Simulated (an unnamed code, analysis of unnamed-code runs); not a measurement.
# V_H (+1) in a 216-atom cell of MgH2 (P4_2/mnm), part 2 of 2

How does the lattice of MgH2 (P4_2/mnm) respond to V_H at charge +1, and which states lie at the filling edge? The model is a cell of 216 host atoms with 1 H taken out.

unnamed code; plane-wave PAW DFT, PBEsol; relaxation and single points of a defect supercell at fixed charge in a uniform background.

So far: The structure; Relaxing the atoms, PBEsol.

## Step 3: Levels and charges at this geometry

Level of this step: plane-wave PAW DFT, PBEsol; single point of a charged defect supercell on the structure relaxed with PBEsol (unnamed code).

This run also reports how far each state near the gap is spread.

Contents of qp1.point/input.yaml:

```yaml
crystal:
  checkpoint: "../qp1.relax_smeared.run"
  host: checkpoint
total_charge: 1
basis:
  ecutwfc: 420
  xc_grid: 2
hamiltonian:
  xc: pbesol
kpoints:
  mp_grid: { grid: [1, 1, 1] }
scf:
  occupations: { method: fermi_dirac, width: 0.01 }
  max_iter: 100
output:
  forces: true
  eigenvalues: true
  charged_corrections:
    epsilon: [4.16, 4.16, 4.21]
    static_epsilon: [11.89, 11.89, 8.5]
    defect_position: [0.315181, 0.518152, 0.625]
  eigenstates: { localisation: true }
  populations: true
  band_densities: [{ bands: [v1, v1] }, { bands: [c1, c1] }]
  write_density: true
  write_potential: true
  volumetric_format: npy
checkpoint:
  read: "../qp1.relax_smeared.run"
  write: "../qp1.point.run"
  compress: false
  write_wavefunctions: false
  write_every: 100000
```

Started as:

```console
$ dft run input.yaml --threads 4 --pin off --max-ram 15073MiB --backend cpu --events-out ev --progress --plain --runs-dir out
```

Numbers of over 12 decimals in the logs are rounded to 6 here.

Log:

```text
[...]
crystal.checkpoint: the structure is that of <dir>, a `relax` run, at its step 5: its result, under pbesol at a charge of 1 e; 215 atoms read, 0 with a starting moment; crystal.structure_sha256 for this input is
[...]
Crystal: 215 atoms, lattice volume = 2170.466 Å³
Basis set: ecut = 420 eV, 42383 PW (Γ), exchange–correlation on 240×240×180 points (8 copies of the dense FFT grid, shifted against one another)
Bands: 646, of which v1, the nominal top of the filled ones, is band 431 counted from 1 (430 counted from 0)
Symmetry: 1 space group operations
[...]
k-points: 1
[...]
SCF iter   1: F=—  HF=-139947.429228 eV  |F-HF|=—  |Δ(HF+E_count)|=         —  Δρ=6.45e-7  dr2=1.16e-8  ethr=4.26e-12  ⟨swp⟩=4.0  Hψ=1493  notcnv=0
[...]
SCF iter   2: F=-139947.429228 eV  HF=-139947.429228 eV  |F-HF|=3.87e-9  |Δ(HF+E_count)|=   4.92e-9  Δρ=4.00e-7  dr2=5.02e-9  ethr=1.35e-12  ⟨swp⟩=6.0  Hψ=2469  notcnv=0
SCF 1 converged in 2 iterations: F = -139947.429228 eV  dr2 = 5.02e-9
[...]
SCF converged after 2 iterations
Free energy (F): -139947.429228 eV
[...]
Internal energy: -139947.429228 eV  (E = F + TS)
E sigma→0 (E₀):  -139947.429228 eV
Fermi energy:    3.615799 eV
[...]
--- Forces (eV/Å), atoms counted from 1 ---
  atom   1  Mg    -0.00000985    -0.00096708     0.00068068
  atom   2  Mg     0.00068908    -0.00056555     0.00066076
  [... 37 atoms left out ...]
  atom  40  Mg    -0.00335736     0.00297942    -0.00259775
  [... 1 atom left out ...]
  atom  42  H     -0.00001381    -0.00045886     0.00038161
  [... 4 atoms left out ...]
  atom  47  H     -0.00273419     0.00395543     0.00039123
  [... 57 atoms left out ...]
  atom 105  H      0.00129074     0.00138933    -0.00047805
  [... 2 atoms left out ...]
  atom 108  Mg     0.00238486    -0.00265196     0.00029273
  [... 3 atoms left out ...]
  atom 112  H     -0.00129920    -0.00084335     0.00012250
  atom 113  H     -0.00116840    -0.00147571     0.00091856
  [... 2 atoms left out ...]
  atom 116  H      0.00151322     0.00130499    -0.00155094
  [... 7 atoms left out ...]
  atom 124  H      0.00019947    -0.00102964    -0.00012600
  [... 9 atoms left out ...]
  atom 134  Mg    -0.00364731     0.00201061     0.00310045
  [... 81 atoms left out ...]
  max |Σ_I F_I| component: 4.07e-5 eV/Å
[...]
F Makov-Payne    = n/a  (the rows are of the electrons' constant alone; dft place-levels tells what screens the charge)
[...]
--- Band table (eV) ---
[...]
--- Löwdin populations: 215 sites ---
  site symbol       q [e]
     0     Mg      8.5577
     1     Mg      8.5601
  [... 37 atoms left out ...]
    39     Mg      8.5876
  [... 1 atom left out ...]
    41      H      1.6650
  [... 4 atoms left out ...]
    46      H      1.6514
  [... 57 atoms left out ...]
   104      H      1.6693
  [... 2 atoms left out ...]
   107     Mg      8.5800
  [... 3 atoms left out ...]
   111      H      1.6693
   112      H      1.6704
  [... 2 atoms left out ...]
   115      H      1.6703
  [... 7 atoms left out ...]
   123      H      1.6645
  [... 9 atoms left out ...]
   133     Mg      8.5876
  [... 81 atoms left out ...]
  spilling = 0.007088 (of n_electrons = 862.000000)
--- Band densities, each state counted as filled ---
  window                                       electrons  max residual (eV)  cut levels
  bands: [v1, v1]                               2.000000             2.2e-9           0
  bands: [c1, c1]                               2.000000             6.0e-5           0
```

The job ended after 29 s (4 threads of Arm Neoverse V2, shared host; peak memory 3.6 GiB).

From eigenstates.tsv, first k-point; energies on the run's zero. The participation number counts the atoms that a state is spread over, of 215; bands count from 0.

```
spin  band  energy (eV)  occupation  participation  largest share on  share
both   425        1.708        2.00           67.6              H164   0.04
both   426        1.719        2.00           81.7              H212   0.03
both   427        1.913        2.00           61.4               H83   0.05
both   428        1.974        2.00           73.0              H203   0.04
both   429        1.978        2.00           72.8               H19   0.03
both   430        1.995        2.00           74.8               H78   0.02
both   431        5.234        0.00           22.6              Mg40   0.09
both   432        5.663        0.00          166.7              Mg40   0.01
both   433        5.680        0.00          157.3             Mg108   0.02
both   434        5.865        0.00          182.0              H211   0.01
both   435        5.878        0.00          194.3               H45   0.01
```

Under PBEsol at the zone centre alone, the highest filled state is spread over 75 of 215 atoms, and the lowest empty one, 3.24 eV above it, is spread over 23 of 215 atoms.

Löwdin populations of the atoms near the centre, and their excess over far atoms of the same element, which can also hold differences between inequivalent host sites (the log counts sites from 0):

```
 atom  distance from the centre (Å)  electrons  excess
Mg108                          2.21      8.580   0.020
 Mg40                          2.24      8.588   0.027
Mg134                          2.24      8.588   0.027
  H47                          2.40      1.651  -0.023
 H105                          2.61      1.669  -0.005
 H112                          2.62      1.669  -0.005
 H116                          2.62      1.670  -0.004
 H113                          2.62      1.670  -0.004
```

Smooth density of the highest filled band in the ab plane at fractional z = 0.625, through the centre, with atoms of Mg and H within 0.45 Å of it.

Ten steps, logarithmic in the rise over the least value, from '0' (0.00 × 1e-2 Å⁻³) to '9' (3.92 × 1e-2 Å⁻³), each cell a mean:
```
33200358986310000000000000001232100000000012
11000135654112221000000001232100000000000000
00000001111357653002333103567642000111000000
00000000002469974114676411479863101343210000
00000000001245664214677520145653102344210000
00000000000001111111344310000111111111000000
00000000000001221112222100024554211232210000
00000000000013454201467752025886412467643100
00000000000002333101469975213565301479964100
21000000000000000000135654201222100245642122
64100111100000000000001121000000000112102577
86300244310000000012443100001100000000013689
65300245420000000012444210000000000000012356
11111111100000110001121100000000000000000001
55311223210002332101100000000000000000000235
87530357764102454210000000000000000000001247
66420258986410122100000000000000000000000024
11100024565310000000000000000000000000012222
53001222111100000000000000000000000110024577
85203577531001100000000000000000012443013589
64203578642100000000000000000000012454201346
11110234321000000000000000000000111122100001
22111222211000000000000000012332110000000001
54200357764210000000000000013553210000000023
```
Columns run along a (16.2 Å), rows up along b (16.2 Å). Atoms in or near the plane, at fractional coordinates: Mg at (0.08, 0.08), H at (0.17, 0.17), H at (0.32, 0.19), H at (0.00, 0.00), H at (0.19, 0.32), Mg at (0.08, 0.42), H at (0.17, 0.50), H at (0.00, 0.33), H at (0.19, 0.64), Mg at (0.08, 0.75), H at (0.17, 0.83), H at (0.32, 0.85), H at (0.00, 0.66), H at (0.19, 0.98) and more.

Smooth density of the lowest empty band in the ab plane at fractional z = 0.625, through the centre, with atoms of Mg and H within 0.45 Å of it.

Ten even steps from '0' (0.000 Å⁻³) to '9' (0.088 Å⁻³), each cell a mean:
```
00000000000000000000000000000000000000000000
00000000000000000000000000000000000000000000
00000000000000000000000000000000000000000000
00000000000000000000000000000000000000000000
00000000000000000000000000000000000000000000
00000000000000000000000000000000000000000000
00000111100000111000000000000000000000000000
00001233210000011000000000000000000000000000
00000112200111000000000000000000000000000000
00000000012466431000000000000000000000000000
00000000025899864200000000000000000000000000
00000110024799986420001000000000000000000000
00001111001356787530001000000000000000000000
00000000000012344300000000000000000000000000
00000000000000000001000000000000000000000000
00000000000000010000000000000000000000000000
00000000000000010000000000000000000000000000
00000000000000000000000000000000000000000000
00000000000000000000000000000000000000000000
00000000000000000000000000000000000000000000
00000000000000000000000000000000000000000000
00000000000000000000000000000000000000000000
00000000000000000000000000000000000000000000
00000000000000000000000000000000000000000000
```
Columns run along a (16.2 Å), rows up along b (16.2 Å). Atoms in or near the plane, at fractional coordinates: Mg at (0.08, 0.08), H at (0.17, 0.17), H at (0.32, 0.19), H at (0.00, 0.00), H at (0.19, 0.32), Mg at (0.08, 0.42), H at (0.17, 0.50), H at (0.00, 0.33), H at (0.19, 0.64), Mg at (0.08, 0.75), H at (0.17, 0.83), H at (0.32, 0.85), H at (0.00, 0.66), H at (0.19, 0.98) and more.

Valence density in the ab plane at fractional z = 0.625, through the centre, with atoms of Mg and H within 0.45 Å of it. It is the smooth field of the valence electrons, not physical close to the nuclei.

Ten steps, logarithmic in the rise over the least value, from '0' (0 e/Å³) to '9' (19 e/Å³), each cell a mean:
```
22100013431001121100023421001221000124321001
00000001111100000000001111100000000001111100
10000000000112210000000001122110000000001122
31000122110123421001232100124321001232100134
21221123210001211221233210011211211232100011
01799411100000003798311000000014996111000000
11478410000001111587410000001112686210000001
33111112210001332111122210012332111122210012
22100013432101222100123421001221000124321001
00000001121000000000001111100000000001111100
10000001000000000000010001122100000000001122
31000123210000000001232100124321001232100134
21121123210000000001232100011211221232100011
01699411100000000477411000000014996111000000
11478510000001221489720000001112686210000001
33111112210001332113222210012332111122210012
22100013431101111100013431001221100124321001
00000001111110000000001221100000000001111100
10000000000122210000000001122110000000001122
31000122110123421001232100124421001232100134
21121123210001211221233210011211211232100011
01699411100000003897311100000014896211000000
11478510000001111587310000001112687210000001
33111112210001332111122210012332111122210012
```
Columns run along a (16.2 Å), rows up along b (16.2 Å). Atoms in or near the plane, at fractional coordinates: Mg at (0.08, 0.08), H at (0.17, 0.17), H at (0.32, 0.19), H at (0.00, 0.00), H at (0.19, 0.32), Mg at (0.08, 0.42), H at (0.17, 0.50), H at (0.00, 0.33), H at (0.19, 0.64), Mg at (0.08, 0.75), H at (0.17, 0.83), H at (0.32, 0.85), H at (0.00, 0.66), H at (0.19, 0.98) and more.

From the caveats of place-levels on the PBEsol run of this state at the zone centre alone, each cut to its opening words:

- charge +1: its only k-point is the zone centre, where a defect's energies can be off by tenths of an eV or more
- charge +1: its displacements don't fall off away from the defect: farther atoms stand 0.011 Å off the host's places

## Step 4: Results

```json
{"charge": "+1", "total moment": "none, the run has no spin polarisation", "energy gained in the first finished relaxation of this state as set up": "2.23 eV, from the randomly displaced start", "largest displacement from the ideal sites": "0.31 Å", "atoms nearest to the centre": "Mg 2.21, Mg 2.24, Mg 2.24, H 2.40, H 2.61, H 2.62, H 2.62, H 2.62, H 2.66, H 2.66, H 2.66, H 2.67 Å", "correction by place-levels, image charge and alignment (PBEsol)": "0.14 eV", "highest filled state at the first k-point": "spread over 75 of 215 atoms", "lowest empty state at the first k-point": "3.24 eV above it, spread over 23 of 215 atoms"}
```

**Reading.** At charge +1 the cell relaxes by 2.23 eV from its start (a figure that depends in part on that start) in its first finished relaxation; after the last one (PBEsol) atoms stand up to 0.31 Å from the ideal sites; at the first k-point the highest filled state is spread over 75 of 215 atoms and the lowest empty one lies 3.24 eV above it. place-levels (PBEsol) holds charge +1 at 0 μB, and puts (+1/0) at 2.46 eV above the valence top, with a gap of 3.47 eV. The energy fell by 2.227 eV from the randomly displaced start; against the sites as typed, Mg40 ends farthest off, by 0.31 Å, once the mean shift is taken out. Against a neutral run at the same places, place-levels reads the difference in charge as narrow (1.28 Å where it is widest against the cell, wide from 1.51 Å); the carrier so read can be that of either run. Limits: PBEsol makes the gap too small and tends to spread out bound carriers.

[Logs are printed without paths, hosts, clocks, repeated set-up lines and the standing remarks that a program may print on its own settings, such as how far it seeks lower states.]

[Hosts, paths, dates, database ids (printed as entryN), source tags and the programs' standing remarks are cut or masked in the printed files.]

[A defect's name tells the site on which it was built; relaxed atoms can leave that site.]

[For some hosts the program warned that the k-mesh of the response run may be too coarse for force constants and the static dielectric constant; such warnings are not shown here.]
